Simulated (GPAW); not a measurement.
# Angle-resolved view of monolayer T-TaSe2, part 3 of 5

How far below the vacuum do the levels of monolayer T-TaSe2 lie, and where along the normal do they sit? The plain 1×1 cell leaves out the charge-density wave that the real sheet forms. Spin–orbit coupling is left out of the bands unless a step names it.

GPAW 26.7.0; DFT, PBEsol, PAW datasets of GPAW, plane waves, scalar-relativistic.

So far: Set-up; The crystal that the slab is cut from; Relaxing the atoms.

## (4) Bands by layer

The main run: bands along the zone's path, the DOS and the planar potential.

The input, run.py:

```python
import json
import numpy as np
from ase import Atoms
from ase.parallel import paropen
from gpaw import GPAW, PW, FermiDirac, Mixer, MixerDif, setup_paths

setup_paths.insert(0, '.')
atoms = Atoms(['Se', 'Ta', 'Se'],
              cell=[[3.492971, 0.0, 0.0], [-1.746485, 3.025002, 0.0], [0.0, 0.0, 18.269615]],
              scaled_positions=[[0.666667, 0.333333, 0.589151], [-0.0, 0.0, 0.500003], [0.333333, 0.666667, 0.410862]],
              pbc=(True, True, True),
              magmoms=[0.0, -0.6, 0.0])
params = dict(mode=PW(420),
              xc='PBEsol',
              kpts={'size': (12, 12, 1), 'gamma': True},
              occupations=FermiDirac(0.05),
              nbands=-8,
              maxiter=200,
              txt='gs.txt',
              mixer=MixerDif(0.05, 8, 80))
atoms.calc = calc = GPAW(**params)
atoms.get_potential_energy()
ef = calc.get_fermi_level()
nk, ns = len(calc.get_ibz_k_points()), calc.get_number_of_spins()
out = dict(free=atoms.get_potential_energy(force_consistent=True), ef=ef, nel=calc.get_number_of_electrons(), cell=atoms.cell[:], frac=atoms.get_scaled_positions(wrap=False),
           eig=[[calc.get_eigenvalues(k, s) for k in range(nk)] for s in range(ns)], forces=atoms.get_forces(apply_constraint=False), moments=atoms.get_magnetic_moments())
out['v'] = calc.get_electrostatic_potential().mean(axis=(0, 1))
out['site_potential'] = calc.get_atomic_electrostatic_potentials()
dos = calc.dos(shift_fermi_level=False)
e = ef + np.arange(-30, 12, 0.05)
out['e'], out['dos'] = e - ef, dos.raw_dos(e, width=0.15)
kpts = [[0.333333, 0.333333, 0.0], [0.316667, 0.316667, 0.0], [0.3, 0.3, 0.0], [0.283333, 0.283333, 0.0], ..., [0.35, 0.3, 0.0]]  # list cut here
bands = calc.fixed_density(kpts=kpts, symmetry='off', txt='bands.txt', convergence={'bands': -2})
out['band_e'] = [[bands.get_eigenvalues(k, s) for k in range(len(kpts))] for s in range(ns)]
bands.write('bands.gpw', mode='all')
with paropen('out.json', 'w') as f:
    json.dump(out, f, default=lambda a: a.tolist())
```

On the command line:

```sh
> gpaw-setup -f PBEsol Se > setup.log
> gpaw-setup -f PBEsol Ta > setup.log
> OMP_NUM_THREADS=1 mpirun -n 4 gpaw python run.py > run.log
```

Numbers of over 12 decimals in the logs are rounded to 6 here.

What it wrote:

```text
__  _  _
 | _ |_)|_||  |
 |__||  | ||/\| - 26.7.0

units:  Angstrom and eV
cores:  4
OpenMP: True

Versions:

Paths:

Git-hashes:

OMP_NUM_THREADS: 1

Environment variables:
  GPAW_CPUPY:          False
  GPAW_DEBUG:          False
  GPAW_MPI_BACKEND:    cgpaw
  GPAW_MPI_OPTIONS:    None
  GPAW_NO_C_EXTENSION: False
  GPAW_NO_GPU_MPI:     False
  GPAW_TRACE:          False
  GPAW_USE_GPUS:       False

Input parameters:
  mode=PW(ecut=420.0),
  kpts=MonkhorstPack(size=(12, 12, 1), gamma=True),
  maxiter=200,
  mixer=Pulay(name='pulay', nmaxold=8, beta=0.05, weight=80, sigma=0.015, g_ss=None),
  nbands=-8,
  occupations=Occupations(name='fermi-dirac', width=0.05, fixmagmom=False),
  xc=XC(name='PBEsol')

Diagonalizing LCAO Hamiltonian
Converting LCAO to pw mode

            Se

       Ta
         Se

Atoms  # Å, Bohr magnetons
|   | symbol |         x |        y |         z |    initial magnetic moments |
|---|--------|-----------|----------|-----------|-----------------------------|
| 0 |     Se |  1.746487 | 1.008333 | 10.763562 | ( 0.0000,  0.0000,  0.0000) |
| 1 |     Ta |  0.000000 | 0.000000 |  9.134862 | ( 0.0000,  0.0000, -0.6000) |
| 2 |     Se | -0.000001 | 2.016669 |  7.506291 | ( 0.0000,  0.0000,  0.0000) |

Unit cell  # Å
| periodic |         x |        y |         z |   lengths |     angles |
|----------|-----------|----------|-----------|-----------|------------|
|      yes |  3.492971 | 0.000000 |  0.000000 |  3.492971 |  90.000000 |
|      yes | -1.746485 | 3.025002 |  0.000000 |  3.492971 |  90.000000 |
|      yes |  0.000000 | 0.000000 | 18.269615 | 18.269615 | 119.999990 |

Number of symmetries: 1
Symmetry operations  # r_c * U_cc + t_c -> r_c
|   | kind |            matrix            |
|---|------|------------------------------|
| 0 |  E   |  1, 0, 0,  0, 1, 0,  0, 0, 1 |

BZ-sampling:
  Number of BZ points: 144
  Number of IBZ points: 74

  Monkhorst-Pack size: [12, 12, 1]
  Monkhorst-Pack shift: [0.041667, 0.041667, 0.0]

K-points  # in reciprocal-cell coordinates
|     |                                coordinates |     weight |
|-----|--------------------------------------------|------------|
|   0 | ( -0.00000000,  -0.00000000,   0.00000000) | 0.00694444 |
|   1 | ( -0.00000000,   0.08333333,   0.00000000) | 0.01388889 |
|   2 | ( -0.00000000,   0.16666667,   0.00000000) | 0.01388889 |
|   3 | ( -0.00000000,   0.25000000,   0.00000000) | 0.01388889 |
|   4 | ( -0.00000000,   0.33333333,   0.00000000) | 0.01388889 |
|   5 | ( -0.00000000,   0.41666667,   0.00000000) | 0.01388889 |
|   6 | ( -0.00000000,   0.50000000,   0.00000000) | 0.00694444 |
|   7 | (  0.08333333,  -0.41666667,   0.00000000) | 0.01388889 |
|   8 | (  0.08333333,  -0.33333333,   0.00000000) | 0.01388889 |
|   9 | (  0.08333333,  -0.25000000,   0.00000000) | 0.01388889 |
| ... |                                            |            |
|  73 | (  0.50000000,   0.50000000,   0.00000000) | 0.00694444 |

Plane wave coefficients: 3800
Cutoff: 420.0 eV

Spin-components: 2 (collinear spins)
Bands:           21
Projectors:      16
Spin-degeneracy: 1
Datatype:        complex128

  Storage: CPU
  Wave functions: 187_126_464 bytes (46_781_616 per core)
  Projectors: 102_474_016 bytes (25_618_504 per core)

Parallelization:
  kpt:    4
  domain: 1
  band:   1

Density:
  Valence electrons: 25.0
  Components: 2
  Grid points: [18 18 90]
  Charge: 0.0  # |e|

Potential:
  Grid points: [18 18 90]

species:
  Se:
    name:    Selenium
    Z:       34.0
    valence: 6
    core:    28
    charge:  0.0  # [|e|]
    compensation charges:
      type: gauss
      rc: 0.27  # [Å]
      lmax: 2
    cutoffs:
      filter: 1.77  # [Å]
      core: 2.67  # [Å]
    projectors
    | kind |    occ | energy [eV] | rcut [Å] |
    |------|--------|-------------|----------|
    |   4s |  2.000 |     -17.281 |    0.847 |
    |   4p |  4.000 |      -6.511 |    1.005 |
    |    s |        |       9.930 |    0.847 |
    |    p |        |      20.700 |    1.005 |
    |    d |        |       0.000 |    0.847 |

    Using partial waves for Se as LCAO basis

  Ta:
    name:    Tantalum
    Z:       73.0
    valence: 13
    core:    60
    charge:  0.0  # [|e|]
    compensation charges:
      type: gauss
      rc: 0.42  # [Å]
      lmax: 2
    cutoffs:
      filter: 2.36  # [Å]
      core: 3.45  # [Å]
    projectors
    | kind |    occ | energy [eV] | rcut [Å] |
    |------|--------|-------------|----------|
    |   5s |  2.000 |     -72.818 |    1.365 |
    |   6s |  2.000 |      -5.457 |    1.365 |
    |   5p |  6.000 |     -39.444 |    1.349 |
    |   6p |  0.000 |      -1.369 |    1.349 |
    |   5d |  3.000 |      -3.632 |    1.307 |
    |    d |        |      23.579 |    1.307 |

    Using partial waves for Ta as LCAO basis

Reference energy: -556162.803519  # eV

eigensolver:
  PPCG
  Converge bands: occupied
  niter=2

density mixing:
  Pulay-Mixer
  Linear mixing parameters: 0.05
  Old densities: 8
  Fourier metric: weight=80, sigma=0.015

occupation numbers:
  Fermi-Dirac:
    width: 0.0500  # eV

poisson solver:
  ecut: 3360.0  # eV

xc functional:
  name: PBEsol with 2 nearest neighbor stencil

Initialization done in: 2.097 s

convergence criteria:
- Maximum [total energy] change in last 3 cyles: 0.0005 eV / valence electron
- Maximum integral of absolute [dens]ity change: 0.0001 electrons / valence electron
- Maximum integral of absolute [eigenst]ate change: 4e-08 eV^2 / valence electron
maximum number of iterations: 200

SCF iterations
|iter     |     time |      energy | eigst |  dens |  magmom |
|---------|----------|-------------|-------|-------|---------|
|iter:   1|       0s |  -20.892016 | +0.00 |       |  -0.5990|
|iter:   2|       5s |  -20.839286 | -1.67 | -1.08 |  -0.5775|
|iter:   3|      11s |  -20.640680 | -1.70 | -1.12 |  -0.4537|
|iter:   4|      16s |  -20.625490 | -2.82 | -1.33 |  -0.4222|
|iter:   5|      22s |  -20.608622 | -2.20 | -1.38 |  -0.2849|
|iter:   6|      28s |  -20.621961 | -2.43 | -1.65 |  -0.1669|
|iter:   7|      33s |  -20.609557 | -2.57 | -1.80 |  -0.1315|
|iter:   8|      39s |  -20.609741c| -4.09 | -2.17 |  -0.0970|
|iter:   9|      44s |  -20.609447c| -3.84 | -2.31 |  -0.0766|
|iter:  10|      50s |  -20.609609c| -5.17 | -2.55 |  -0.0674|
|iter:  11|      55s |  -20.609864c| -5.42 | -2.63 |  -0.0510|
|iter:  12|      61s |  -20.610088c| -5.43 | -2.80 |  -0.0322|
|iter:  13|      67s |  -20.610158c| -5.98 | -2.98 |  -0.0250|
|iter:  14|      72s |  -20.610259c| -5.16 | -3.03 |  -0.0015|
|iter:  15|      78s |  -20.610259c| -6.65 | -3.88 |  -0.0016|
|iter:  16|      83s |  -20.610260c| -6.99 | -3.92 |  -0.0004|
|iter:  17|      89s |  -20.610260c| -7.62c| -4.15c|  -0.0009|

Converged in 17 steps
SCF loop duration: 94.039 s (5.532 s/step)
Energy contributions relative to reference atoms: (reference = -556162.803519)

Energy contributions:
  Kinetic:          20.424013
  Coulomb:         -21.856844
  Zero:             -0.377018
  External:          0.000000
  Xc:              -18.794238
  Entropy:          -0.012346
  Spinorbit:         0.000000
  ----------------------------
  Free energy:     -20.616433
  Extrapolated:    -20.610260

dipole moment: (-6.275063, -10.868785, 0.000114)  # |e|*Ang

Total magnetic moment: (0.000000, 0.000000, -0.000921)

Local magnetic moments
|        x |        y |         z |
|----------|----------|-----------|
| 0.000000 | 0.000000 |  0.000063 |  # Se   0
| 0.000000 | 0.000000 | -0.000643 |  # Ta   1
| 0.000000 | 0.000000 |  0.000063 |  # Se   2

Fermi level: -0.434
Eigenvalues  # (at kpt = [-0.000, -0.000, 0.000])
| band index |      eig [eV] | occ [0-1] |      eig [eV] | occ [0-1] |
|------------|---------------|-----------|---------------|-----------|
|          0 |       -69.070 |     1.000 |       -69.071 |     1.000 |
|        ... |               |           |               |           |
|          4 |       -15.071 |     1.000 |       -15.070 |     1.000 |
|          5 |       -13.904 |     1.000 |       -13.904 |     1.000 |
|          6 |        -6.425 |     1.000 |        -6.425 |     1.000 |
|          7 |        -3.661 |     1.000 |        -3.661 |     1.000 |
|          8 |        -3.661 |     1.000 |        -3.661 |     1.000 |
|          9 |        -2.846 |     1.000 |        -2.846 |     1.000 |
|         10 |        -0.585 |     0.954 |        -0.585 |     0.953 |
|         11 |        -0.585 |     0.954 |        -0.585 |     0.953 |
|         12 |        -0.320 |     0.093 |        -0.321 |     0.094 |
|         13 |        -0.320 |     0.093 |        -0.321 |     0.094 |
|         14 |        -0.234 |     0.018 |        -0.236 |     0.019 |
|         15 |         3.420 |     0.000 |         3.420 |     0.000 |
|         16 |         3.584 |     0.000 |         3.584 |     0.000 |
|         17 |         3.584 |     0.000 |         3.584 |     0.000 |
|         18 |         4.062 |     0.000 |         4.061 |     0.000 |
|         19 |         4.365 |     0.000 |         4.365 |     0.000 |
|         20 |         4.812 |     0.000 |         4.812 |     0.000 |

No gap
No difference between direct/indirect transitions

Forces  # eV/Ang
|        x |        y |        z |
|----------|----------|----------|
| -0.00001 |  0.00001 |  0.00374 |  # Se   0
|  0.00000 | -0.00000 |  0.00137 |  # Ta   1
|  0.00001 | -0.00001 | -0.00512 |  # Se   2

Force computation time: 0.281  # s
```

Elapsed: 2.3 min, on 4 MPI ranks of Arm Neoverse V1, shared host.

Numbers from this step:

```
Fermi energy           : -0.4337 eV
site moments           : 0, -0.001, 0 μB
absolute magnetization : 0 μB
DOS at the Fermi level : 1.526 states/eV/cell
```

A(k,E), total, spin up over k along the path and E. Zero: Fermi level.

Values in eV⁻¹, 12 rows by 16 columns, each cell a mean:
```
1.58 0.73 0.46 0.87 0.80 0.27 0.15 0.20 0.53 1.42 1.72 1.17 0.83 0.99 1.60 1.78
1.49 1.73 1.45 1.12 1.43 1.70 0.70 1.33 1.69 0.79 0.27 0.15 0.12 0.16 0.50 1.28
0.17 0.27 0.67 1.06 1.11 1.48 3.40 2.13 1.02 0.44 0.19 0.14 0.13 0.47 0.74 0.19
0.09 0.10 0.14 0.23 0.36 1.16 1.37 1.59 0.86 0.95 1.00 0.86 0.82 0.68 0.14 0.09
0.11 0.13 0.28 0.86 1.36 1.44 0.35 0.82 1.61 1.59 1.24 1.28 1.30 0.35 0.13 0.11
0.30 0.66 1.02 1.16 1.61 1.05 1.12 1.04 1.17 0.83 1.16 1.05 1.05 1.50 0.67 0.31
2.48 1.87 1.82 1.50 1.26 1.32 1.84 1.59 1.27 1.44 1.13 1.33 1.30 1.48 2.12 2.48
0.92 1.83 1.49 1.22 0.97 0.84 0.35 0.58 0.98 1.08 1.22 1.22 1.29 1.38 1.66 0.94
2.15 1.33 1.66 1.81 0.79 0.21 0.14 0.16 0.38 1.30 1.38 1.05 1.02 1.03 1.14 2.09
0.89 1.01 0.59 0.29 0.73 0.87 0.75 0.82 0.88 0.54 0.78 0.67 0.29 0.38 0.89 0.91
0.12 0.13 0.10 0.08 0.10 0.20 0.34 0.27 0.13 0.08 0.12 0.54 0.89 0.82 0.35 0.13
0.05 0.05 0.04 0.04 0.04 0.05 0.05 0.05 0.04 0.04 0.05 0.07 0.11 0.10 0.07 0.05
```
Columns: k along the path (Å⁻¹) from 0 to 2.84; rows upwards: E (eV) from -7.7 to 2.13.

A(k,E), total, spin dn over k along the path and E. Zero: Fermi level.

Ten even steps from '0' (0.03 eV⁻¹) to '9' (4.38 eV⁻¹), each cell a mean:
```
122111220000000001245332234531
631100122100000134531000001246
345432223431012542100000000023
011343322355345210000000000210
000012233336973210000000002100
000000001114652222100000021000
000000000134133211222211210000
000000011331013332112333100000
000001233420002334433333100000
000022124432123422331111210000
001221343112221121123333343110
343224432223432243322222224343
765653122234343213112333335667
123542221220002211222333334421
123123322100000122332122211231
643335531000000002333322223346
432332122100000022221000000124
112110001221112210012100001221
000000000011211000000221222100
000000000000000000000012110000
000000000000000000000000000000
000000000000000000000000000000
```
Columns: k along the path (Å⁻¹) from 0 to 2.84; rows upwards: E (eV) from -7.7 to 2.13.

A(k,E), top over k along the path and E. Zero: Fermi level.

Values in eV⁻¹, 12 rows by 16 columns, each cell a mean:
```
0.48 0.17 0.13 0.30 0.34 0.13 0.08 0.10 0.25 0.59 0.55 0.20 0.05 0.11 0.33 0.54
0.41 0.63 0.60 0.53 0.69 0.80 0.31 0.62 0.78 0.34 0.10 0.04 0.03 0.04 0.17 0.35
0.06 0.10 0.24 0.37 0.41 0.61 1.55 0.94 0.41 0.18 0.08 0.06 0.05 0.21 0.31 0.07
0.04 0.05 0.07 0.12 0.19 0.65 0.82 0.93 0.44 0.40 0.41 0.38 0.38 0.33 0.07 0.04
0.06 0.07 0.18 0.59 0.84 0.87 0.19 0.49 0.98 0.98 0.75 0.79 0.81 0.21 0.07 0.06
0.19 0.45 0.70 0.70 0.94 0.61 0.64 0.60 0.70 0.52 0.77 0.66 0.64 0.94 0.42 0.19
1.56 1.15 1.09 0.86 0.66 0.55 0.72 0.64 0.60 0.77 0.60 0.74 0.72 0.87 1.32 1.57
0.57 1.10 0.83 0.69 0.47 0.36 0.14 0.25 0.44 0.60 0.68 0.68 0.71 0.76 0.97 0.58
1.27 0.76 0.91 0.92 0.37 0.09 0.06 0.07 0.18 0.64 0.78 0.68 0.71 0.69 0.71 1.24
0.55 0.61 0.34 0.15 0.35 0.41 0.35 0.38 0.42 0.26 0.41 0.38 0.17 0.23 0.52 0.56
0.07 0.08 0.06 0.04 0.05 0.09 0.16 0.13 0.06 0.04 0.06 0.30 0.50 0.46 0.20 0.08
0.03 0.03 0.03 0.02 0.02 0.02 0.03 0.02 0.02 0.02 0.02 0.04 0.06 0.05 0.04 0.03
```
Columns: k along the path (Å⁻¹) from 0 to 2.84; rows upwards: E (eV) from -7.7 to 2.13.

A(k,E), middle over k along the path and E. Zero: Fermi level.

Ten even steps from '0' (0.01 eV⁻¹) to '9' (2.72 eV⁻¹), each cell a mean:
```
254222320000000001268876778952
952110123100000135642111112379
676532223420002442100000000146
112444322244234210000000000221
000012333335853210000000002100
000000011112321122100000021000
000000000011011101222111100000
000000000110001111111222000000
000000001110000111111110000000
000000001111011100010000000000
000100121001110010001111121000
221001211223432222111111111122
433321011134443111001111122334
011221111220001210112222223210
011012222100000122221111110110
221223421000000001211110001112
111111122100000123320000000011
000000001332222320011000000100
000000000012221000000110111000
000000000000000000000001000000
000000000000000000000000000000
000000000000000000000000000000
```
Columns: k along the path (Å⁻¹) from 0 to 2.84; rows upwards: E (eV) from -7.7 to 2.13.

Peaks of A(k,E) at the labelled points: for each region the eleven nearest the zero at most, each over 6 % of that point's highest, and the highest may be left out; weight and spread sum the levels within three half widths or 0.3 eV, so near peaks share levels. Peaks of the spectral function, the first 40 of 43 rows:

| point | weight on | E (eV) | A (1/eV) | weight near the peak | rms spread of levels (eV) |
| --- | --- | --- | --- | --- | --- |
| K | total | -4.94 | 7.472 | 6 | 0.148 |
| K | total | -3.34 | 9.696 | 6 | 0.002 |
| K | total | 1.46 | 7.772 | 6 | 0.115 |
| K | top | -4.94 | 2.182 | 1.793 | 0.151 |
| K | top | -3.34 | 3.066 | 1.901 | 0.002 |
| K | top | 1.46 | 1.283 | 0.865 | 0.083 |
| K | middle | -4.92 | 0.985 | 0.698 | 0.125 |
| K | middle | -3.34 | 1.682 | 1.041 | 0.001 |
| K | middle | 1.44 | 3.543 | 2.907 | 0.121 |
| Γ | total | -6 | 3.239 | 2 | 0 |
| Γ | total | -3.22 | 6.622 | 4 | 0 |
| Γ | total | -2.42 | 3.667 | 2 | 0 |
| Γ | total | 0.1 | 11.43 | 10 | 0.147 |
| Γ | top | -6 | 0.762 | 0.471 | 0 |
| Γ | top | -3.22 | 1.246 | 0.735 | 0 |
| Γ | top | -2.42 | 1.101 | 0.631 | 0 |
| Γ | top | -0.14 | 2.885 | 2.37 | 0.152 |
| Γ | middle | -6 | 1.242 | 0.772 | 0 |
| Γ | middle | -3.22 | 2.201 | 1.362 | 0 |
| Γ | middle | -2.44 | 0.444 | 0.184 | 0 |
| Γ | middle | 0.12 | 3.405 | 2.245 | 0.065 |
| M | total | -6.42 | 3.281 | 2 | 0 |
| M | total | -4.72 | 3.577 | 2 | 0 |
| M | total | -4 | 3.825 | 2 | 0 |
| M | total | -3.36 | 3.84 | 2 | 0 |
| M | total | -2.64 | 3.67 | 2 | 0 |
| M | total | -1.56 | 3.845 | 4 | 0.244 |
| M | total | -1.08 | 3.775 | 4 | 0.244 |
| M | total | 2.1 | 3.665 | 4 | 0.251 |
| M | top | -6.42 | 0.913 | 0.555 | 0 |
| M | top | -4.72 | 1.271 | 0.734 | 0 |
| M | top | -4 | 1.018 | 0.517 | 0 |
| M | top | -3.36 | 1.026 | 0.527 | 0 |
| M | top | -2.62 | 1.103 | 0.607 | 0 |
| M | top | -1.56 | 1.309 | 1.137 | 0.234 |
| M | top | -1.1 | 0.852 | 1.137 | 0.234 |
| M | middle | -6.42 | 0.531 | 0.324 | 0 |
| M | middle | -4.7 | 0.319 | 0.141 | 0 |
| M | middle | -4 | 1.001 | 0.579 | 0 |
| M | middle | -3.36 | 0.571 | 0.269 | 0 |

From the Fermi level. Table of planar mean, electrostatic potential by z:

| z (Å) | planar mean, electrostatic potential (eV) |
| --- | --- |
| 0.0 | 4.72 |
| 0.5 | 4.72 |
| 1.0 | 4.72 |
| 1.5 | 4.72 |
| 2.0 | 4.72 |
| 2.5 | 4.72 |
| 3.0 | 4.72 |
| 3.5 | 4.72 |
| 4.0 | 4.72 |
| 4.5 | 4.71 |
| 5.0 | 4.69 |
| 5.5 | 4.61 |
| 6.0 | 4.22 |
| 6.5 | 2.41 |
| 7.0 | -5.07 |
| 7.5 | -18.1 |
| 8.0 | -8.13 |
| 8.5 | -8.05 |
| 9.0 | -18.3 |
| 9.5 | -13.8 |
| 10.0 | -5.95 |
| 10.5 | -13.7 |
| 11.0 | -13.4 |
| 11.5 | -0.457 |
| 12.0 | 3.57 |
| 12.5 | 4.47 |
| 13.0 | 4.66 |
| 13.5 | 4.71 |
| 14.0 | 4.71 |
| 14.5 | 4.72 |
| 15.0 | 4.72 |
| 15.5 | 4.72 |
| 16.0 | 4.72 |
| 16.5 | 4.72 |
| 17.0 | 4.72 |
| 17.5 | 4.72 |
| 18.0 | 4.72 |

The DOS has structure finer than the step of the table below, so its rows give means over 0.5 eV, whole bins alone (the curve runs from -15.9 to 4.4 eV). Peaks (eV: height): -13.20: 4.98, -4.80: 4.85, -3.40: 4.54, -2.30: 3.04, 2.00: 3.15, 2.40: 2.77, 3.90: 2.89.

DOS against E, zero at the Fermi level; means over each step:

| E (eV) | DOS (states/eV/cell) |
| --- | --- |
| -15.5 | 0 |
| -15.0 | 0.0137 |
| -14.5 | 0.442 |
| -14.0 | 0.696 |
| -13.5 | 2.46 |
| -13.0 | 4.00 |
| -12.5 | 0.390 |
| -12.0 | 0 |
| -11.5 | 0 |
| -11.0 | 0 |
| -10.5 | 0 |
| -10.0 | 0 |
| -9.5 | 0 |
| -9.0 | 0 |
| -8.5 | 0 |
| -8.0 | 0 |
| -7.5 | 0 |
| -7.0 | 3.0e-4 |
| -6.5 | 0.300 |
| -6.0 | 1.14 |
| -5.5 | 1.62 |
| -5.0 | 2.74 |
| -4.5 | 2.19 |
| -4.0 | 2.78 |
| -3.5 | 3.86 |
| -3.0 | 2.94 |
| -2.5 | 2.55 |
| -2.0 | 2.19 |
| -1.5 | 1.21 |
| -1.0 | 0.707 |
| -0.5 | 1.15 |
| 0.0 | 1.61 |
| 0.5 | 1.06 |
| 1.0 | 2.02 |
| 1.5 | 2.09 |
| 2.0 | 2.32 |
| 2.5 | 1.53 |
| 3.0 | 1.50 |
| 3.5 | 2.14 |
| 4.0 | 2.28 |

Electrostatic potential energy averaged over the atom's compensation charge by atom:

| atom | electrostatic potential energy averaged over the atom's compensation charge (eV) |
| --- | --- |
| Se1 | -183 |
| Ta2 | -93 |
| Se3 | -183 |

States with weight above 0.08 nearest the zero at K of the zone, within the window kept, -6.4 to 2.2 eV (levels that the program groups as degenerate share a row):

| E (eV) | weight, total | weight, top | weight, middle | spin |
| --- | --- | --- | --- | --- |
| -4.92 | 2.00 | 0.57 | 0.28 | down |
| -4.92 | 2.00 | 0.57 | 0.28 | up |
| -3.33 | 2.00 | 0.54 | 0.51 | down |
| -3.33 | 2.00 | 0.54 | 0.51 | up |
| -3.33 | 1.00 | 0.41 | 0.01 | down |
| -3.33 | 1.00 | 0.41 | 0.01 | up |
| 1.23 | 1.00 | 0.06 | 0.61 | down |
| 1.23 | 1.00 | 0.06 | 0.61 | up |
| 1.48 | 2.00 | 0.38 | 0.84 | down |
| 1.48 | 2.00 | 0.38 | 0.84 | up |

States with weight above 0.08 nearest the zero at Γ of the zone, within the window kept, -6.4 to 2.2 eV (levels that the program groups as degenerate share a row):

| E (eV) | weight, total | weight, top | weight, middle | spin |
| --- | --- | --- | --- | --- |
| -3.23 | 2.00 | 0.37 | 0.68 | down |
| -3.23 | 2.00 | 0.37 | 0.68 | up |
| -2.41 | 1.00 | 0.32 | 0.09 | down |
| -2.41 | 1.00 | 0.32 | 0.09 | up |
| -0.15 | 2.00 | 0.78 | 0.05 | down |
| -0.15 | 2.00 | 0.78 | 0.05 | up |
| 0.11 | 2.00 | 0.16 | 0.90 | down |
| 0.11 | 2.00 | 0.16 | 0.90 | up |
| 0.20 | 1.00 | 0.25 | 0.17 | down |
| 0.20 | 1.00 | 0.25 | 0.17 | up |

States with weight above 0.08 nearest the zero at M of the zone, within the window kept, -6.4 to 2.2 eV (levels that the program groups as degenerate share a row):

| E (eV) | weight, total | weight, top | weight, middle | spin |
| --- | --- | --- | --- | --- |
| -3.36 | 1.00 | 0.26 | 0.14 | down |
| -3.36 | 1.00 | 0.26 | 0.14 | up |
| -2.63 | 1.00 | 0.30 | 0.18 | down |
| -2.63 | 1.00 | 0.30 | 0.18 | up |
| -1.56 | 1.00 | 0.36 | 0.06 | down |
| -1.56 | 1.00 | 0.36 | 0.06 | up |
| -1.07 | 1.00 | 0.20 | 0.26 | down |
| -1.07 | 1.00 | 0.20 | 0.26 | up |
| 2.09 | 1.00 | 0.01 | 0.78 | down |
| 2.09 | 1.00 | 0.01 | 0.78 | up |

The largest force component on a free atom is 0.005 eV/Å, so the atoms are at rest for these settings too. The starting moments died away, so the state found is non-magnetic.

(Continued in part 4 of 5.)

[Logs are printed without paths, hosts, clocks, repeated set-up lines and the standing remarks that a program may print on its own settings, such as how far it seeks lower states.]

[Hosts, paths, dates, database ids (printed as entryN), source tags and the programs' standing remarks are cut or masked in the printed files.]

[Maps of the electrostatic potential energy from the unnamed code leave out the sawtooth potential of an applied field or a dipole correction, so their vacuum need not be flat; work functions include it.]
